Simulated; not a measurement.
**SrTiO3 (I4/mcm): G0W0 against the exchange fraction of its start**

Wanted: the sensitivity of G0W0 for SrTiO3 (I4/mcm) to the exact-exchange fraction.

Method: G0W0 on a series of starts, plane waves, PAW.

### 1. The starting structure

The structure is tetragonal, space group I4/mcm (No. 140). The conventional cell has a = 5.511 Å, b = 5.511 Å, c = 7.796 Å, α = 90.00°, β = 90.00°, γ = 90.00°. Sr has 12 O at 2.73 to 2.78 Å nearest. Nearest to Ti lie 6 O at 1.95 Å. Nearest to O lie 2 Ti at 1.95 Å and 4 Sr at 2.76 Å. O has 2 Ti at 1.95 Å and 4 Sr at 2.73 to 2.78 Å nearest. Farther neighbours and most contacts between anions are not listed.

The cell and positions come from the Crystallography Open Database and are kept as given unless a step says otherwise.

### 2. Start PBE

Now the one-shot GW correction: screening in the RPA, then the self-energy of the levels asked for. This step takes PAW set soft_1 files.

This step: G0W0 on PBE, plane waves, PAW; PAW set soft_1.

Input file input.yaml:

```yaml
crystal:
  lattice:
    - [-2.7555, 2.7555, 3.898]
    - [2.7555, -2.7555, 3.898]
    - [2.7555, 2.7555, -3.898]
  atoms:
    - { symbol: Sr, position: [0.75, 0.25, 0.5] }
    - { symbol: Sr, position: [0.25, 0.75, 0.5] }
    - { symbol: Ti, position: [0.0, 0.0, 0.0] }
    - { symbol: Ti, position: [0.5, 0.5, 0.0] }
    - { symbol: O, position: [0.25, 0.25, 0.0] }
    - { symbol: O, position: [0.75, 0.75, 0.0] }
    - { symbol: O, position: [0.7451, 0.2451, 0.9902] }
    - { symbol: O, position: [0.2451, 0.2549, 0.5] }
    - { symbol: O, position: [0.2549, 0.7549, 0.0098] }
    - { symbol: O, position: [0.7549, 0.7451, 0.5] }
kpoints:
  mp_grid: { grid: [4, 4, 4] }
hamiltonian:
  xc: pbe
  pseudopotentials: { kind: paw, paw: { folder: soft_1 } }
scf:
  occupations: { method: fixed }
gw:
  n_empty_bands: 493
  ecut_chi: 150.0
  qp_bands: [v3, c3]
  qp_kpoints: band_edges
  screening: { model: contour_deformation }
```

On the command line:

```bash
> dft run input.yaml --threads 2 --pin off --max-ram 73728MiB --backend cuda --events-out ev --progress --plain --runs-dir out --devices 1 --max-vram 13GiB
```

Numbers of over 12 decimals in the logs are rounded to 6 here.

Log:

```text
GPUs: using 1 of 1 available (devices: 1).
Engine: dft, x86_64-unknown-linux-gnu
Pseudopotentials: kind: paw
Pseudopotential: Sr, paw, valence charge 10, recommended cutoff 420 eV (normal), soft_1/Sr.paw
Pseudopotential: Ti, paw, valence charge 12, recommended cutoff 420 eV (normal), soft_1/Ti.paw
Pseudopotential: O, paw, valence charge 6, recommended cutoff 420 eV (normal), soft_1/O.paw
Functional definition: PBE
  parameter kappa = 0.804
  parameter beta = 0.066725
  exchange = pbe_x(kappa = kappa, mu = beta*pi^2/3)
  correlation = pbe_c(beta = beta)
device memory: the entry about to start is reckoned to put 1.9 GiB on a device that reports 44.7 GiB free (of which the cap on the GPU budget leaves the run 13.0 GiB)
GPU FFT provider: cuFFT
GPU libraries: cuBLAS 13.8.2, cuFFT 12.4.0, cuSOLVER 12.3.4
Crystal: 10 atoms, lattice volume = 118.387 Å³
Basis set: ecut = 420 eV, 2277 PW (Γ)
Bands: 50, of which v1, the nominal top of the filled ones, is band 40 counted from 1 (39 counted from 0)
Symmetry: 16 space group operations
Space group: I4/mcm (ITA 140), of the structure as read, at distance tolerance 4.9e-5 Å
k-points: 13 of 64
Non-local potential: Sr, projectors of the file, l = 0: 3, l = 1: 2, l = 2: 2
Non-local potential: Ti, projectors of the file, l = 0: 3, l = 1: 2, l = 2: 3, l = 3: 1
Non-local potential: O, projectors of the file, l = 0: 2, l = 1: 2, l = 2: 1
PAW form: soft (Blöchl's): semilocal exchange-correlation on the pseudo side does not see the compensation charge
PAW one-centre angular grid: Sr, 110 points (default); XC on 64 Gauss nodes
PAW one-centre angular grid: Ti, 590 points (default); XC on 64 Gauss nodes
PAW one-centre angular grid: O, 110 points (default); XC on 64 Gauss nodes
Initial density: superposition of atomic densities (chi_scale 0.1, normalization cell, long waves kept (reshape's long-wave potential 0.00 eV rms))
Initial wavefunctions: pseudopotential atomic-orbital guess
GPU buffer pool allocated for 64000 grid points (all kernels)
GPU transforms: local potential and band sums: pruned to the plane-wave sphere, on 40×40×40
Functional: x = pbe(κ = 0.804, μ = 0.219515), c = pbe(β = 0.066725)
SCF iter   1: F=—  HF=-15509.246466 eV  |F-HF|=—  |Δ(HF+E_count)|=         —  Δρ=4.98e-2  dr2=2.85e0  ethr=3.10e-3  ⟨swp⟩=4.8  Hψ=2375  notcnv=0  defer=69
preconditioner: auto → Resta (q_TF=auto, 2.556 Å⁻¹)  ε∞=5.2  [insulator: Δε(μ)=2.242 eV  Ē_g=12.882 eV  n_scr=26 (ndim 8)  ℏωp=26.4 eV  f_vac=0.000  ε∞_Penn≈5.2]
SCF iter   2: F=—  HF=-15508.985245 eV  |F-HF|=—  |Δ(HF+E_count)|=   2.61e-1  Δρ=2.76e-2  dr2=7.77e-1  ethr=3.10e-3  ⟨swp⟩=2.7  Hψ=873  notcnv=0  defer=52
SCF iter   3: F=—  HF=-15508.993691 eV  |F-HF|=—  |Δ(HF+E_count)|=   8.45e-3  Δρ=1.64e-2  dr2=3.17e-1  ethr=9.71e-4  ⟨swp⟩=2.5  Hψ=1168  notcnv=0  defer=79
SCF iter   4: F=—  HF=-15508.964697 eV  |F-HF|=—  |Δ(HF+E_count)|=   2.90e-2  Δρ=5.52e-3  dr2=2.51e-2  ethr=3.96e-4  ⟨swp⟩=2.7  Hψ=1018  notcnv=0  defer=92
SCF iter   5: F=—  HF=-15508.972012 eV  |F-HF|=—  |Δ(HF+E_count)|=   7.32e-3  Δρ=1.38e-3  dr2=1.68e-3  ethr=3.14e-5  ⟨swp⟩=2.5  Hψ=1106  notcnv=0  defer=88
SCF iter   6: F=—  HF=-15508.973321 eV  |F-HF|=—  |Δ(HF+E_count)|=   1.31e-3  Δρ=2.96e-4  dr2=9.25e-5  ethr=2.10e-6  ⟨swp⟩=2.2  Hψ=1072  notcnv=0  defer=97
SCF iter   7: F=—  HF=-15508.973475 eV  |F-HF|=—  |Δ(HF+E_count)|=   1.54e-4  Δρ=1.13e-4  dr2=1.66e-5  ethr=1.16e-7  ⟨swp⟩=2.0  Hψ=1089  notcnv=0  defer=54
SCF iter   8: F=—  HF=-15508.973478 eV  |F-HF|=—  |Δ(HF+E_count)|=   2.39e-6  Δρ=7.50e-5  dr2=5.49e-6  ethr=2.08e-8  ⟨swp⟩=2.0  Hψ=991  notcnv=0  defer=51
SCF iter   9: F=—  HF=-15508.973477 eV  |F-HF|=—  |Δ(HF+E_count)|=   6.70e-7  Δρ=1.71e-5  dr2=3.19e-7  ethr=6.87e-9  ⟨swp⟩=2.0  Hψ=969  notcnv=0  defer=51
SCF iter  10: F=-15508.973477 eV  HF=-15508.973477 eV  |F-HF|=9.86e-10  |Δ(HF+E_count)|=   4.44e-8  Δρ=2.51e-6  dr2=5.85e-9  ethr=1.25e-10  ⟨swp⟩=14.2  Hψ=3135  notcnv=0
[...]
NSCF: frozen V_eff on 1 k-points
device memory: the entry about to start is reckoned to put 0.8 GiB on a device that reports 27.1 GiB free (of which the cap on the GPU budget leaves the run 13.0 GiB)
NSCF: frozen V_eff on 1 k-points
SCF converged after 10 iterations
Free energy (F): -15508.973477 eV
Harris-Foulkes:  -15508.973477 eV  (|F-HF|=9.86e-10)
Internal energy: -15508.973477 eV  (E = F + TS)
E sigma→0 (E₀):  -15508.973477 eV
Fermi energy:    10.043385 eV
--- Per-component energies (eV) ---
  E_band       = -405.000100
  E_kinetic    = 2045.852604
  E_local      = -4895.689870  (includes V_loc(G=0)·N_el)
  E_nonlocal   = 894.332490
  E_hartree    = 1698.608088
  E_xc         = -1021.393177
  E_vxc        = -1162.197201  (∫ρ·V_xc dr)
  E_paw        = -8436.224514  (= ΣΔE_a)
  E_vpaw       = -684.517664  (= ΣTr[D̂ρ^β])
  E_aug_tail   = 0.004540  (compensation charges beyond the density's cutoff)
  E_ewald      = -5794.463639
  E_smearing   = -0.000000  (= −TS)
  E_closure    = 0.000000  (closes the sum)
  Σ components = -15508.973477   (vs F -15508.973477, Δ=0.00e0)
--- Band table (eV; the first three rows and the last of 13) ---
  k-point 0: bands = [... 36 lower, 9.7118, 10.0374, 10.0434, 10.0434, 11.9490, 11.9490, 11.9497, 14.4103, ... 6 higher]
  k-point 1: bands = [... 36 lower, 9.3774, 9.4677, 9.4679, 10.0005, 12.0301, 13.0123, 13.0135, 14.1703, ... 6 higher]
  k-point 2: bands = [... 36 lower, 8.4918, 9.3325, 9.3328, 9.9577, 12.1155, 13.8811, 13.8818, 13.8886, ... 6 higher]
  k-point 12: bands = [... 36 lower, 8.4873, 9.3349, 9.3349, 9.9569, 12.1170, 13.8647, 13.8647, 13.9100, ... 6 higher]
--- G₀W₀: contour deformation, 7 samples at zero and on the imaginary axis and 2 off it, 64 q-points, 493 empty bands' worth ---
  eigenvalues of the whole cell's RPA ε∞ on this k-mesh (on a slab, of 1 + 4πα/V) = 6.1386, 6.1386, 6.1391; static W/v taken at q = 0 is 0.162900
  bands read: the sum over 533 bands ends inside a degenerate multiplet in 2 slots, whose members it reads at an even weight; the widest, k=5: bands 533 to 534 (counted from 1) at 1/2 each
  gw.qp_kpoints: band_edges: 11 of 13 stored k-points solved, in 1 pass; an edge of the gap read off the rows below is read off those points alone
    valence top: of the k-points left out ik 10 came nearest to being solved in a further pass, in band 40 (counted from 1, as in the quasiparticle table): it holds the edge there only if its correction is more favourable than any solved in that band by at least 0.522 eV; those differ by 0.055 eV
    conduction bottom: of the k-points left out ik 10 came nearest to being solved in a further pass, in band 41 (counted from 1, as in the quasiparticle table): it holds the edge there only if its correction is more favourable than any solved in that band by at least 1.021 eV; those differ by 0.060 eV
    ik  band        ε_KS         Σx   Σc(E_QP)       V_xc       Z   E_QP_lin       E_QP  E_QP is
     0    38     10.0374   -26.0717     4.6602   -21.0095  0.7192     9.6321     9.6354  root
     0    39     10.0434   -26.0828     4.6583   -21.0235  0.7192     9.6391     9.6424  root
     0    40     10.0434   -26.0828     4.6583   -21.0235  0.7192     9.6391     9.6424  root
     0    41     11.9490   -12.6561    -6.4815   -20.2897  0.7405    13.1275    13.1012  root
     0    42     11.9490   -12.6561    -6.4815   -20.2897  0.7405    13.1275    13.1012  root
     0    43     11.9497   -12.6515    -6.4864   -20.2911  0.7404    13.1292    13.1028  root
     1    38      9.4677   -26.1181     4.4180   -21.2874  0.7266     9.0516     9.0550  root
     1    39      9.4679   -26.1193     4.4181   -21.2885  0.7266     9.0518     9.0551  root
     1    40     10.0005   -25.9942     4.6581   -20.9305  0.7189     9.5916     9.5949  root
     1    41     12.0301   -12.8013    -6.5979   -20.5730  0.7373    13.2320    13.2038  root
     1    42     13.0123   -14.2140    -6.4916   -21.8726  0.7169    14.2128    14.1793  root
     1    43     13.0135   -14.2168    -6.4919   -21.8761  0.7168    14.2143    14.1808  root
     2    38      9.3325   -26.1082     4.5149   -21.1584  0.7255     8.8938     8.8976  root
     2    39      9.3328   -26.1083     4.5151   -21.1583  0.7255     8.8941     8.8979  root
[...]
12    39      9.3349   -26.1080     4.5149   -21.1584  0.7255     8.8964     8.9002  root
    12    40      9.9569   -25.9047     4.6563   -20.8381  0.7186     9.5432     9.5466  root
    12    41     12.1170   -12.9738    -6.7239   -20.8948  0.7337    13.3444    13.3142  root
    12    42     13.8647   -14.8392    -7.1462   -23.2043  0.6921    15.1318    15.0837  root
    12    43     13.8647   -14.8392    -7.1462   -23.2043  0.6921    15.1318    15.0837  root
```

Run time: 28 s. Hardware: 1 × NVIDIA H100 80GB HBM3 (shared by 6 runs) with 2 threads of AMD EPYC 7R13 (Zen 3), shared host; peak memory 2 GiB.

This step gave:

```yaml
bands_summed: 533
rpa_eps_infinity_on_this_mesh_eigenvalues: 6.139, 6.139, 6.139
plane_waves_in_the_screening_matrix: 531
q_points_in_the_mesh: 64
g0w0_gap_on_the_mesh: 3.459 eV
k_of_the_valence_top: 0, 0, 0
k_of_the_conduction_bottom: 0, 0, 0
starting_gap_on_the_mesh: 1.906 eV
z_at_the_valence_top: 0.7192
z_at_the_conduction_bottom: 0.7405
least_direct_g0w0_gap_on_the_computed_points: 3.459 eV
```

The gap on the mesh goes from 1.91 eV to 3.46 eV, a correction of +1.55 eV. Between the two edge states, bare exchange in place of the xc potential would open the gap by 12.69 eV, and correlation takes back 11.14 eV.

### 3. Start PBE with 5 % screened exact exchange

The share of exact exchange in the start is moved, to follow start and result together. These starts are built on PBE, whatever the semilocal base run was.

This step: G0W0 on PBE, screened, (fraction 0.05, omega 0.2078 1/A), plane waves, PAW; PAW set soft_1.

Changes to input.yaml since step 2:

```diff
@@ -19,3 +19,6 @@
 hamiltonian:
-  xc: pbe
+  xc:
+    exchange: pbe
+    correlation: pbe
+    exx: { coeff: 0.05, omega: 0.2078 }
   pseudopotentials: { kind: paw, paw: { folder: soft_1 } }
```

Log:

```text
GPUs: using 1 of 1 available (devices: 1).
[...]
davidson cushion auto → on  (no smearing: the cushion is to keep the highest requested band from converging to the state above it; pin scf.eigensolver.cushion to override)
[...]
GPU FFT provider: cuFFT
GPU libraries: cuBLAS 13.8.2, cuFFT 12.4.0, cuSOLVER 12.3.4
Crystal: 10 atoms, lattice volume = 118.387 Å³
Basis set: ecut = 420 eV, 2277 PW (Γ)
Bands: 50, of which v1, the nominal top of the filled ones, is band 40 counted from 1 (39 counted from 0)
Symmetry: 16 space group operations
[...]
k-points: 13 of 64
[...]
GPU buffer pool allocated for 64000 grid points (all kernels)
[...]
SCF iter   1: F=—  HF=-15508.675237 eV  |F-HF|=—  |Δ(HF+E_count)|=         —  Δρ=4.68e-2  dr2=2.42e0  ethr=1.00e-1  ⟨swp⟩=4.8  Hψ=1890  notcnv=0
[...]
0    38      9.8394   -26.0850     4.5699   -21.2213  0.7291     9.5441     9.5456  root
     0    39      9.8456   -26.0964     4.5686   -21.2349  0.7292     9.5510     9.5526  root
     0    40      9.8456   -26.0964     4.5686   -21.2349  0.7292     9.5510     9.5526  root
     0    41     12.0220   -12.5273    -6.3875   -19.9717  0.7495    13.0983    13.0789  root
     0    42     12.0220   -12.5273    -6.3875   -19.9717  0.7495    13.0983    13.0789  root
     0    43     12.0228   -12.5240    -6.3916   -19.9732  0.7495    13.0998    13.0804  root
     1    38      9.2592   -26.1288     4.3354   -21.4852  0.7363     8.9493     8.9510  root
     1    39      9.2593   -26.1300     4.3354   -21.4864  0.7363     8.9495     8.9511  root
[...]
12    40      9.7588   -25.9229     4.5655   -21.0550  0.7286     9.4548     9.4565  root
    12    41     12.1937   -12.8462    -6.6210   -20.5642  0.7429    13.3128    13.2907  root
    12    42     13.9806   -14.7175    -7.0286   -22.8710  0.7032    15.1412    15.1055  root
    12    43     13.9806   -14.7175    -7.0286   -22.8710  0.7032    15.1412    15.1055  root
[key lines of the parts left out:]
Free energy (F): -15509.586076 eV
Fermi energy:    9.845553 eV
```

It took 76 s on 1 × NVIDIA H100 80GB HBM3 (shared by 6 runs) with 2 threads; peak memory 2.4 GiB; 92 s of CPU time.

This step gave:

```
bands summed                                 : 533
RPA ε∞ on this mesh (eigenvalues)            : 5.683, 5.683, 5.684
plane waves in the screening matrix          : 531
q-points in the mesh                         : 64
G0W0 gap on the mesh                         : 3.526 eV
k of the valence top                         : 0, 0, 0
k of the conduction bottom                   : 0, 0, 0
starting gap on the mesh                     : 2.176 eV
Z at the valence top                         : 0.7292
Z at the conduction bottom                   : 0.7495
least direct G0W0 gap on the computed points : 3.526 eV
```

Against the run with 4×4×4 mesh, 493 empty bands, screening to 150 eV, PAW set soft_1 files on PBE, the gap moves by +0.07 eV, while the start moved by +0.27 eV.

### 4. Start PBE with 10 % screened exact exchange

This step: G0W0 on PBE, screened, (fraction 0.1, omega 0.2078 1/A), plane waves, PAW; PAW set soft_1.

Changes to input.yaml since step 3:

```diff
@@ -22,3 +22,3 @@
     correlation: pbe
-    exx: { coeff: 0.05, omega: 0.2078 }
+    exx: { coeff: 0.1, omega: 0.2078 }
   pseudopotentials: { kind: paw, paw: { folder: soft_1 } }
```

Log:

```text
GPUs: using 1 of 1 available (devices: 1).
[...]
GPU FFT provider: cuFFT
GPU libraries: cuBLAS 13.8.2, cuFFT 12.4.0, cuSOLVER 12.3.4
Crystal: 10 atoms, lattice volume = 118.387 Å³
Basis set: ecut = 420 eV, 2277 PW (Γ)
Bands: 50, of which v1, the nominal top of the filled ones, is band 40 counted from 1 (39 counted from 0)
Symmetry: 16 space group operations
[...]
k-points: 13 of 64
[...]
1    38      9.0473   -26.1400     4.2539   -21.6893  0.7455     8.8499     8.8505  root
     1    39      9.0474   -26.1410     4.2540   -21.6903  0.7455     8.8501     8.8507  root
[...]
12    40      9.5570   -25.9408     4.4765   -21.2766  0.7382     9.3687     9.3693  root
    12    41     12.2773   -12.7200    -6.5194   -20.2295  0.7517    13.2835    13.2674  root
    12    42     14.1012   -14.5955    -6.9135   -22.5310  0.7136    15.1486    15.1232  root
    12    43     14.1012   -14.5955    -6.9135   -22.5310  0.7136    15.1486    15.1232  root
[key lines of the parts left out:]
Free energy (F): -15510.240246 eV
Fermi energy:    9.643793 eV
```

Wall time 89 s (1 × NVIDIA H100 80GB HBM3 (shared by 6 runs) with 2 threads); peak memory 2.4 GiB.

Numbers from this step:

```yaml
bands_summed: 533
rpa_eps_infinity_on_this_mesh_eigenvalues: 5.296, 5.296, 5.297
plane_waves_in_the_screening_matrix: 531
g0w0_gap_on_the_mesh: 3.592 eV
k_of_the_valence_top: 0, 0, 0
k_of_the_conduction_bottom: 0, 0, 0
starting_gap_on_the_mesh: 2.458 eV
least_direct_g0w0_gap_on_the_computed_points: 3.592 eV
```

Against the run with 4×4×4 mesh, 493 empty bands, screening to 150 eV, PAW set soft_1 files on PBE with 5 % screened exact exchange, the gap moves by +0.07 eV, while the start moved by +0.28 eV.

### 5. Start PBE with 15 % screened exact exchange

This step: G0W0 on PBE, screened, (fraction 0.15, omega 0.2078 1/A), plane waves, PAW; PAW set soft_1.

Changes to input.yaml since step 4:

```diff
@@ -22,3 +22,3 @@
     correlation: pbe
-    exx: { coeff: 0.1, omega: 0.2078 }
+    exx: { coeff: 0.15, omega: 0.2078 }
   pseudopotentials: { kind: paw, paw: { folder: soft_1 } }
```

Log:

```text
GPUs: using 1 of 1 available (devices: 1).
[...]
GPU FFT provider: cuFFT
GPU libraries: cuBLAS 13.8.2, cuFFT 12.4.0, cuSOLVER 12.3.4
Crystal: 10 atoms, lattice volume = 118.387 Å³
Basis set: ecut = 420 eV, 2277 PW (Γ)
Bands: 50, of which v1, the nominal top of the filled ones, is band 40 counted from 1 (39 counted from 0)
Symmetry: 16 space group operations
[...]
k-points: 13 of 64
[...]
1    38      8.8320   -26.1513     4.1736   -21.8990  0.7543     8.7532     8.7534  root
     1    39      8.8322   -26.1524     4.1736   -21.9001  0.7543     8.7534     8.7535  root
[...]
12    40      9.3514   -25.9584     4.3890   -21.5027  0.7474     9.2846     9.2847  root
    12    41     12.3676   -12.5955    -6.4188   -19.8913  0.7601    13.2559    13.2446  root
    12    42     14.2265   -14.4736    -6.8013   -22.1848  0.7235    15.1539    15.1364  root
    12    43     14.2265   -14.4736    -6.8013   -22.1848  0.7235    15.1539    15.1364  root
[key lines of the parts left out:]
Free energy (F): -15510.935245 eV
Fermi energy:    9.438207 eV
```

The job ended after 98 s (1 × NVIDIA H100 80GB HBM3 (shared by 6 runs) with 2 threads; peak memory 2.4 GiB).

Numbers from this step:

```
bands summed                                 : 533
RPA ε∞ on this mesh (eigenvalues)            : 4.963, 4.963, 4.963
plane waves in the screening matrix          : 531
G0W0 gap on the mesh                         : 3.655 eV
k of the valence top                         : 0, 0, 0
k of the conduction bottom                   : 0, 0, 0
starting gap on the mesh                     : 2.750 eV
least direct G0W0 gap on the computed points : 3.655 eV
```

Against the run with 4×4×4 mesh, 493 empty bands, screening to 150 eV, PAW set soft_1 files on PBE with 10 % screened exact exchange, the gap moves by +0.06 eV, while the start moved by +0.29 eV.

[end of part 1 of 2]

[Paths, hosts, dates, memory and timing lines, banners, echoed tables and standing remarks are left out of the program output.]

[Logs are printed without paths, hosts, clocks, repeated set-up lines and the standing remarks that a program may print on its own settings, such as how far it seeks lower states.]

[Runs of the session that timed out or met a known fault of the program may be left out.]

[Cells called generated may have been cut or substituted from an entry of the Crystallography Open Database or the Materials Project.]

[Hosts, paths, dates, database ids (printed as entryN), source tags and the programs' standing remarks are cut or masked in the printed files.]
